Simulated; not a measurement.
# BaBr2 (Pnma):V_Br (site 2), thermodynamic levels from a 72-atom cell

Aim: at which Fermi levels does V_Br (site 2) in BaBr2 (Pnma) change its charge? The model is a cell of 72 host atoms with 1 Br taken out.

Method: place-levels on PBEsol runs: charge-transition levels and formation energies with image-charge correction and potential alignment at the atomic sites; PAW set soft_1.

**1. Set-up**

The cell holds 71 atoms: 24 Ba and 47 Br. Cell: a = 16.302 Å, b = 14.718 Å, c = 9.828 Å, α = 90.0°, β = 90.0°, γ = 90.0°. It derives from BaBr2 (space group Pnma). Nearest the centre at fractional (0.514, 0.417, 0.169): Ba49 at 3.34 Å, Ba2 at 3.36 Å, Ba14 at 3.36 Å, Ba40 at 3.71 Å, Ba52 at 3.71 Å, Br45 at 3.76 Å, Br56 at 3.76 Å, Br11 at 3.81 Å.

Structure file:

```xyz
71
Lattice="16.3018 0.0000 0.0000 0.0000 14.7176 0.0000 0.0000 0.0000 9.8277" Properties=species:S:1:pos:R:3 pbc="T T T"
Ba    2.0172    1.2265    8.6719
Ba    6.1337    3.6794    1.1558
Ba    6.0927    1.2265    6.0697
Ba    2.0582    3.6794    3.7580
Br    0.2272    1.2265    1.6626
Br    7.9237    3.6794    8.1651
Br    4.3027    1.2265    3.2512
Br    3.8482    3.6794    6.5765
Br    2.9101    3.6794    0.6902
Br    5.2408    1.2265    9.1375
Br    6.9855    3.6794    4.2237
Br    1.1654    1.2265    5.6041
Ba    2.0172    6.1323    8.6719
Ba    6.1337    8.5853    1.1558
Ba    6.0927    6.1323    6.0697
Ba    2.0582    8.5853    3.7580
Br    0.2272    6.1323    1.6626
Br    7.9237    8.5853    8.1651
Br    4.3027    6.1323    3.2512
Br    3.8482    8.5853    6.5765
Br    2.9101    8.5853    0.6902
Br    5.2408    6.1323    9.1375
Br    6.9855    8.5853    4.2237
Br    1.1654    6.1323    5.6041
Ba    2.0172   11.0382    8.6719
Ba    6.1337   13.4911    1.1558
Ba    6.0927   11.0382    6.0697
Ba    2.0582   13.4911    3.7580
Br    0.2272   11.0382    1.6626
Br    7.9237   13.4911    8.1651
Br    4.3027   11.0382    3.2512
Br    3.8482   13.4911    6.5765
Br    2.9101   13.4911    0.6902
Br    5.2408   11.0382    9.1375
Br    6.9855   13.4911    4.2237
Br    1.1654   11.0382    5.6041
Ba   10.1681    1.2265    8.6719
Ba   14.2845    3.6794    1.1558
Ba   14.2435    1.2265    6.0697
Ba   10.2091    3.6794    3.7580
Br    8.3781    1.2265    1.6626
Br   16.0745    3.6794    8.1651
Br   12.4535    1.2265    3.2512
Br   11.9991    3.6794    6.5765
Br   11.0609    3.6794    0.6902
Br   13.3917    1.2265    9.1375
Br   15.1364    3.6794    4.2237
Br    9.3163    1.2265    5.6041
Ba   10.1681    6.1323    8.6719
Ba   14.2845    8.5853    1.1558
Ba   14.2435    6.1323    6.0697
Ba   10.2091    8.5853    3.7580
Br   16.0745    8.5853    8.1651
Br   12.4535    6.1323    3.2512
Br   11.9991    8.5853    6.5765
Br   11.0609    8.5853    0.6902
Br   13.3917    6.1323    9.1375
Br   15.1364    8.5853    4.2237
Br    9.3163    6.1323    5.6041
Ba   10.1681   11.0382    8.6719
Ba   14.2845   13.4911    1.1558
Ba   14.2435   11.0382    6.0697
Ba   10.2091   13.4911    3.7580
Br    8.3781   11.0382    1.6626
Br   16.0745   13.4911    8.1651
Br   12.4535   11.0382    3.2512
Br   11.9991   13.4911    6.5765
Br   11.0609   13.4911    0.6902
Br   13.3917   11.0382    9.1375
Br   15.1364   13.4911    4.2237
Br    9.3163   11.0382    5.6041
```

Known beforehand: the electronic dielectric constant, (3.83, 3.85, 3.88), and the static one, (11.30, 10.17, 11.19), from a response run on this crystal (DFPT, PBEsol) at that run's own cell.

The cell's shortest repeat is 9.8 Å.

**2. What was run first**

Levels follow from differences of total energies between charge states, each relaxed by itself.

Random displacements of about 0.05 Å break the site symmetry at the start, so that the relaxation can reach a distorted minimum if there is one. Forces are taken at one point at (¼, ¼, ¼). The cell holds 1 electron more than the neutral one, with a uniform background that keeps it neutral on the whole.

The sampling was tested on the host first: at the k-points planned (1x1x1 shifted 0.25 0.25 0.25) its energy lies 0.000 eV an atom from the dense-mesh value, under the bound of 0.02 eV set for this test; that bounds the host's error, not the defect's.

One of the inputs; charge, spin and start change from state to state.

qm1.relax/input.yaml reads:

```yaml
crystal:
  lattice:
    - [8.1508802, 0.0, 0.0]
    - [0.0, 4.90586537, 0.0]
    - [0.0, 0.0, 9.8277446]
  atoms:
    - { symbol: Ba, position: [0.24748418, 0.25, 0.88239027] }
    - { symbol: Ba, position: [0.75251582, 0.75, 0.11760973] }
    - { symbol: Ba, position: [0.74748418, 0.25, 0.61760973] }
    - { symbol: Ba, position: [0.25251582, 0.75, 0.38239027] }
    - { symbol: Br, position: [0.02787749, 0.25, 0.16917777] }
    - { symbol: Br, position: [0.97212251, 0.75, 0.83082223] }
    - { symbol: Br, position: [0.52787749, 0.25, 0.33082223] }
    - { symbol: Br, position: [0.47212251, 0.75, 0.66917777] }
    - { symbol: Br, position: [0.35702433, 0.75, 0.07022943] }
    - { symbol: Br, position: [0.64297567, 0.25, 0.92977057] }
    - { symbol: Br, position: [0.85702433, 0.75, 0.42977057] }
    - { symbol: Br, position: [0.14297567, 0.25, 0.57022943] }
  supercell: [2, 3, 1]
  defects: [{ vacancy: 52 }]
total_charge: -1
basis:
  ecutwfc: 420
  xc_grid: 2
hamiltonian:
  xc: pbesol
  pseudopotentials: { kind: paw, paw: { folder: soft_1 }, xc_functional: pbe }
kpoints:
  mp_grid: { grid: [1, 1, 1], shift: [0.25, 0.25, 0.25] }
scf:
  occupations: { method: fixed }
  max_iter: 100
output:
  forces: true
  charged_corrections: { epsilon: [3.83, 3.85, 3.88], static_epsilon: [11.3, 10.17, 11.19] }
relax:
  f_tol: 0.02
  max_steps: 80
  random_displacement: { amplitude: 0.05, seed: 1332 }
checkpoint:
  write: "../qm1.relax.run"
  compress: false
  write_wavefunctions: true
  write_every: 100000
```

On the command line:

```console
dft run input.yaml --threads 8 --pin off --max-ram 15073MiB --backend cpu --events-out ev --progress --plain --runs-dir out
```

The relaxed structure is kept and the sampling changed to a 2×2×2 shifted mesh.

The run of this state that the levels use, under PBEsol:

qm1.point/input.yaml reads:

```yaml
crystal:
  checkpoint: "../qm1.relax.run"
  host: checkpoint
total_charge: -1
basis:
  ecutwfc: 420
  xc_grid: 2
hamiltonian:
  xc: pbesol
  pseudopotentials: { kind: paw, paw: { folder: soft_1 }, xc_functional: pbe }
kpoints:
  mp_grid: { grid: [2, 2, 2], shift: [0.5, 0.5, 0.5] }
scf:
  occupations: { method: fermi_dirac, width: 0.01 }
  max_iter: 100
output:
  forces: true
  eigenvalues: true
  charged_corrections:
    epsilon: [3.83, 3.85, 3.88]
    static_epsilon: [11.3, 10.17, 11.19]
    defect_position: [0.513939, 0.416667, 0.169178]
  eigenstates: { localisation: true }
  populations: true
  band_densities: [{ bands: [v1, v1] }, { bands: [c1, c1] }]
  write_density: true
  write_potential: true
  volumetric_format: npy
checkpoint:
  read: "../qm1.relax.run"
  write: "../qm1.point.run"
  compress: false
  write_wavefunctions: false
  write_every: 100000
```

Relaxations under PBEsol at one point at (¼, ¼, ¼); times on 8 threads of Arm Neoverse V1, shared host:

```csv
charge,moment (μB),occupations,outcome,steps,largest displacement against the far atoms (Å),time
−1,0,fixed,converged,5,0.31,2.2 min
0,1,fixed,converged,4,0.07,3.6 min
+1,0,fixed,converged,5,0.32,2.2 min
−1,2,fixed,converged,4,0.07,3.5 min
```

Single points under PBEsol at a 2×2×2 shifted mesh; times on 8 threads of Arm Neoverse V1, shared host:

| charge | moment (μB) | occupations | outcome | time |
| --- | --- | --- | --- | --- |
| −1 | 0 | fermi-dirac | converged | 3.2 min |
| 0 | 1 | fermi-dirac | converged | 5.6 min |
| +1 | 0 | fermi-dirac | converged | 3 min |
| −1 | 2 | fermi-dirac | converged | 6 min |

Distances (Å) from the ideal centre to the nearest atoms after relaxation with PBEsol:

```
charge  moment (μB)       1.       2.       3.       4.       5.       6.
    −1            0  Ba 3.03  Ba 3.25  Ba 3.25  Ba 3.64  Ba 3.65  Br 3.79
    −1            2  Ba 3.37  Ba 3.39  Ba 3.40  Br 3.70  Br 3.71  Br 3.76
     0            1  Ba 3.34  Ba 3.39  Ba 3.39  Br 3.69  Br 3.70  Br 3.74
    +1            0  Br 3.51  Br 3.52  Ba 3.59  Ba 3.59  Br 3.61  Br 3.62
```

**3. Levels against the band edges, PBEsol**

A charged cell interacts with its images and the background, and its potential has another zero than the host's. place-levels removes the first by a point-charge model, screened by the static dielectric constant since the ions have relaxed around the charge, and the second by comparing potentials at atoms far from the defect.

The host is a run of the defect-free crystal in the same cutoffs, grids and k-points, so that basis and sampling errors cancel in part in the differences. Its band edges come from a run of the primitive cell that searches the zone for them. The host is run in a cell of 36 atoms on a matching mesh. Chemical potentials are energies per atom of Br (solid Br2 (Cmce)), run with the same functional and cutoff.

levels.point.yaml reads:

```yaml
host:
  run: host.point.run
  levels_from: { run: edges.point.run }
states: [qm1.point.run, q0_M1.point.run, qp1.point.run, qm1_M2.point.run]
geometry_from:
  qm1.point.run: qm1.relax.run
  q0_M1.point.run: q0_M1.relax.run
  qp1.point.run: qp1.relax.run
  qm1_M2.point.run: qm1_M2.relax.run
  host.point.run: host.relax.run
chemical_potentials:
  Br:
    energy: -2736.484622
    dataset: "<sha256 of the dataset>"
epsilon: [3.83, 3.85, 3.88]
static_epsilon: [11.3, 10.17, 11.19]
vertical:
  - { from: qm1.point.run, to: qm1.point_neutral.run }
  - { from: qp1.point.run, to: qp1.point_neutral.run }
  - { from: qm1_M2.point.run, to: qm1_M2.point_neutral.run }
```

On the command line:

```console
dft place-levels levels.point.yaml -- --threads 8 --pin off --max-ram 15073MiB
```

Numbers of over 12 decimals in the logs are rounded to 6 here.

Log:

```text
[... repeated set-up lines and file paths are left out, and long positions are rounded to six places ...]
(+1/0) 3.739 eV above the valence edge, 0.377 eV under the conduction edge
(0/-1) 4.254 eV above the valence edge (+4.263 eV without the band-filling correction), in the conduction band
formation energy of charge +1: +0.120 eV with the Fermi level at the valence edge
formation energy of charge 0: +3.859 eV with the Fermi level at the valence edge
formation energy of charge -1: +8.113 eV with the Fermi level at the valence edge
vertical -1 to 0: no energy, since no alignment is typed
  the change from vertical[0].from (qm1.point.run) to vertical[0].to (qm1.point_neutral.run): by its potential at epsilon [3.83, 3.85, 3.88] it stands at 0.518 0.417 0.164, with an rms radius of about 2.8 Å (1.8 1.7 1.5 Å across the planes of the cell's [...]
vertical +1 to 0: no energy, since no alignment is typed
  the change from vertical[1].from (qp1.point.run) to vertical[1].to (qp1.point_neutral.run): by its potential at epsilon [3.83, 3.85, 3.88] it stands at 0.506 0.417 0.130, with an rms radius of about 3.8 Å (2.6 2.2 1.8 Å across the planes of the cell's [...]
vertical -1 to 0: no energy, since no alignment is typed
  the change from vertical[2].from (qm1_M2.point.run) to vertical[2].to (qm1_M2.point_neutral.run): by its potential at epsilon [3.83, 3.85, 3.88] it stands at 0.102 0.921 0.398, with an rms radius of about 9.8 Å (6.5 5.7 4.6 Å across the planes of the cell's [...]
  edges by pbesol of host.levels_from (edges.point.run), its mesh sampled to repeats of 29.44 Å (the valence edge +0.041 eV and the conduction edge -0.260 eV from those of the host's own run), gap 4.116 eV; the host is sampled to repeats of 35.39 Å
  the defect's cells are sampled to repeats of 35.39 Å, like sampling
  charge +1: -269487.3140 eV with its correction of +0.005 eV, at epsilon [11.3, 10.17, 11.19], aligned at sites: -0.1248 eV, mean over 56 atomic sites at or beyond 4.91 Å from the defect at [0.5139, 0.4167, 0.1692], with +0.000000 for the charge's moments [...]
  charge 0: +0.000 eV for its dipole among its images, +0.000 omitted
  charge -1: -269470.4731 eV with its correction of +0.228 eV, at epsilon [11.3, 10.17, 11.19], aligned at sites: -0.0981 eV, mean over 56 atomic sites at or beyond 4.91 Å from the defect at [0.5139, 0.4167, 0.1692], with +0.000118 for the charge's moments [...]
  charge -1: states[3] (qm1_M2.point.run) stands 0.189 eV higher, with a moment of 2.00 μB against 0.00
  of states[2] (qp1.point.run): it parts from the run at its places by a charge that spreads by about 1.8 Å along one vector (1.7 Å or more is wide), by its potential at epsilon [3.83, 3.85, 3.88], taken for that of held ions (one typed too small widens it), [...]
  of states[1] (q0_M1.point.run): stability_check_not_made
  of states[0] (qm1.point.run): a band-filling correction moves a carrier to the host's band edge, which changes its energy by -0.009 eV; its displacements don't fall off away from the defect: farther atoms stand 0.037 Å off the host's places. [...]
  of states[3] (qm1_M2.point.run): it parts from the run at its places by a charge that spreads by about 4.6 Å along one vector (1.7 Å or more is wide), by its potential at epsilon [3.83, 3.85, 3.88], taken for that of held ions (one typed too small widens [...]
  of vertical[0].from (qm1.point.run): its displacements don't fall off away from the defect: farther atoms stand 0.037 Å off the host's places. [...]
  of vertical[0].to (qm1.point_neutral.run): its displacements don't fall off away from the defect: farther atoms stand 0.037 Å off the host's places. [...]
  of vertical[1].from (qp1.point.run): its displacements don't fall off away from the defect: farther atoms stand 0.058 Å off the host's places. [...]
  of vertical[1].to (qp1.point_neutral.run): its displacements don't fall off away from the defect: farther atoms stand 0.058 Å off the host's places. [...]
  of vertical[2].from (qm1_M2.point.run): its displacements don't fall off away from the defect: farther atoms stand 0.024 Å off the host's places. [...]
  of vertical[2].to (qm1_M2.point_neutral.run): its displacements don't fall off away from the defect: farther atoms stand 0.024 Å off the host's places. [...]
```

Elapsed: 0.54 s, on 8 threads of Arm Neoverse V1, shared host.

Levels between the charges placed, in eV above the valence top:

```
        gap (eV)  (+1/0)  (0/−1)
PBEsol      4.12    3.74    4.25
```

Corrections by state:

| charge | moment (μB) | image terms and alignment (eV) | band filling (eV) | ε used | over the lowest of its charge, as the program ranks them, band filling apart (eV) |
| --- | --- | --- | --- | --- | --- |
| +1 | 0.0 | 0.005 | - | principal values (10.17, 11.19, 11.30) | 0.000 |
| 0 | 1.0 | 0.000 | - | - | 0.000 |
| −1 | 0.0 | 0.228 | -0.009 | principal values (10.17, 11.19, 11.30) | 0.000 |
| −1 | 2.0 | 0.201 | - | principal values (10.17, 11.19, 11.30) | 0.189 |

The charged structures listed were also run neutral, and place-levels reads from each pair, by the potential or the spins, how wide the charge is by which they differ; that can be the carrier of either run.

```
charge  rms radius (Å)  spread where it is widest against the cell (Å)  wide from (Å)  reading
    +1             3.8                                            1.79           1.70     wide
    −1             2.8                                            1.46           1.70   narrow
```

The neutral runs of these pairs need not share the spin of the lowest neutral state, and very wide values only mean spread over the cell.

From the program's caveats on the states, each cut to its opening words:

- charge +1: it parts from the run at its places by a charge that spreads by about 1.8 Å along one vector (1.7 Å or more is wide), by its potential at epsilon [3.83, 3.85, [...]
- charge +1: its displacements don't fall off away from the defect: farther atoms stand 0.058 Å off the host's places
- charge 0 (1 μB): flagged: stability check not made
- charge −1: a band-filling correction moves a carrier to the host's band edge, which changes its energy by -0.009 eV
- charge −1: its displacements don't fall off away from the defect: farther atoms stand 0.037 Å off the host's places
- charge −1 (2 μB): it parts from the run at its places by a charge that spreads by about 4.6 Å along one vector (1.7 Å or more is wide), by its potential at epsilon [3.83, 3.85, [...]
- charge −1 (2 μB): its alignment with the host at atomic sites is doubtful: the mean over the far sites moves by -0.0647 eV from their farther parts to their nearer, more than [...]
- charge −1 (2 μB): its displacements don't fall off away from the defect: farther atoms stand 0.024 Å off the host's places
- charge −1 (2 μB): its moments are held at its close (magnetization.spin_locking), by a field of 0.031 eV a Bohr magneton, and its energy and levels are of the state that this [...]

The host's formation energy from the elements is -2.250 eV per atom; it sets how far the chemical potentials can move.

Limit set by the element alone; other compounds of these elements are not counted. Chemical potentials from the elements' reference states: Ba 0.00 eV, Br -3.38 eV. Formation energy by charge state (Ba-rich; gap 4.12 eV):

```csv
charge,at valence top (eV),at conduction bottom (eV),correction included (eV)
+1,-3.26,0.86,0.00
0,0.48,0.48,0.00
−1,4.74,0.62,0.22
```

```csv
Fermi level (eV),lowest formation energy (eV)
0.00,-3.26
0.37,-2.88
0.75,-2.51
1.12,-2.13
1.50,-1.76
1.87,-1.39
2.25,-1.01
2.62,-0.63
2.99,-0.26
3.37,0.11
3.74,0.48
4.12,0.48
```

Limit set by the element alone; other compounds of these elements are not counted. Chemical potentials from the elements' reference states: Br 0.00 eV, Ba -6.75 eV. Formation energy by charge state (Br-rich; gap 4.12 eV):

| charge | at valence top (eV) | at conduction bottom (eV) | correction included (eV) |
| --- | --- | --- | --- |
| +1 | 0.12 | 4.24 | 0.00 |
| 0 | 3.86 | 3.86 | 0.00 |
| −1 | 8.11 | 4.00 | 0.22 |

```tsv
Fermi level (eV)	lowest formation energy (eV)
0.00	0.12
0.37	0.49
0.75	0.87
1.12	1.24
1.50	1.62
1.87	1.99
2.25	2.37
2.62	2.74
2.99	3.11
3.37	3.49
3.74	3.86
4.12	3.86
```

**4. Effect of the sampling**

The relaxations' own energies give the levels at their sampling, for comparison.

levels.relax_mesh.yaml reads:

```yaml
host:
  run: host.relax.run
  levels_from: { run: edges.relax.run }
states: [qm1.relax.run, q0_M1.relax.run, qp1.relax.run, qm1_M2.relax.run]
chemical_potentials:
  Br:
    energy: -2736.484622
    dataset: "<sha256 of the dataset>"
```

On the command line:

```console
dft place-levels levels.relax_mesh.yaml -- --threads 8 --pin off --max-ram 15073MiB
```

Log:

```text
(+1/0) 3.739 eV above the valence edge, 0.377 eV under the conduction edge
[...]
formation energy of charge +1: +0.120 eV with the Fermi level at the valence edge
formation energy of charge 0: +3.859 eV with the Fermi level at the valence edge
formation energy of charge -1: +8.116 eV with the Fermi level at the valence edge
  edges by pbesol of host.levels_from (edges.relax.run), its mesh sampled to repeats of 29.44 Å (the valence edge +0.041 eV and the conduction edge -0.260 eV from those of the host's own run), gap 4.116 eV; the host is sampled to repeats of 17.70 Å
[... the lines on each state left out ...]
```

Wall time 0.18 s (8 threads).

Levels between neighbouring charges, in eV above the valence top:

```
                        gap (eV)  (+1/0)  (0/−1)
one point at (¼, ¼, ¼)      4.12    3.74    4.26
  a 2×2×2 shifted mesh      4.12    3.74    4.25
```

Going from one point at (¼, ¼, ¼) to a 2×2×2 shifted mesh moves the levels that carry no band-filling term by up to 0.00 eV and formation energies against the elements by up to 0.00 eV; band-filling terms, which differ between samplings, are in these energies.

**5. Outcome**

```yaml
gap_of_the_host: 4.12 eV (PBEsol)
level_plus_1_over_0: 3.74 eV above the valence top
level_0_minus_1: 4.25 eV above the valence top, past the conduction bottom (4.26 eV above the valence top without the band-filling term)
lowest_of_the_charges_placed_just_above_the_valence_top_0p02_ev: +1
lowest_of_the_charges_placed_just_below_the_conduction_bottom_0p02_ev: 0
lowest_formation_energy_at_mid_gap_of_the_charges_run_ba_rich: -1.20 eV
lowest_formation_energy_at_mid_gap_of_the_charges_run_br_rich: 2.18 eV
```

What this shows: Of the charges placed (−1, 0 and +1), the lowest changes at 3.74 eV (+1/0) above the valence top, in a gap of 4.12 eV. Charges above +1 were not placed, so these runs say nothing of levels that involve them. States placed: +1 at 0 μB; 0 at 1 μB; −1 at 0 μB and 2 μB. Other spin states or structures, where not listed, weren't placed. Going from one point at (¼, ¼, ¼) to a 2×2×2 shifted mesh moves the levels that carry no band-filling term by up to 0.00 eV and formation energies against the elements by up to 0.00 eV; band-filling terms, which differ between samplings, are in these energies. The program doubts the alignment of potentials for at least one state, a sign that the cell is small. Keep in mind: PBEsol makes the gap too small and tends to spread out bound carriers; spin–orbit coupling, which can matter with heavy atoms, is left out.

[Logs are printed without paths, hosts, clocks, repeated set-up lines and the standing remarks that a program may print on its own settings, such as how far it seeks lower states.]

[Hosts, paths, dates, database ids (printed as entryN), source tags and the programs' standing remarks are cut or masked in the printed files.]

[Where a table of states has a column of steps, it counts the stored structures, which are thinned; the runs took as many ionic steps or more.]

[A defect's name tells the site on which it was built; relaxed atoms can leave that site.]

[For some hosts the program warned that the k-mesh of the response run may be too coarse for force constants and the static dielectric constant; such warnings are not shown here.]
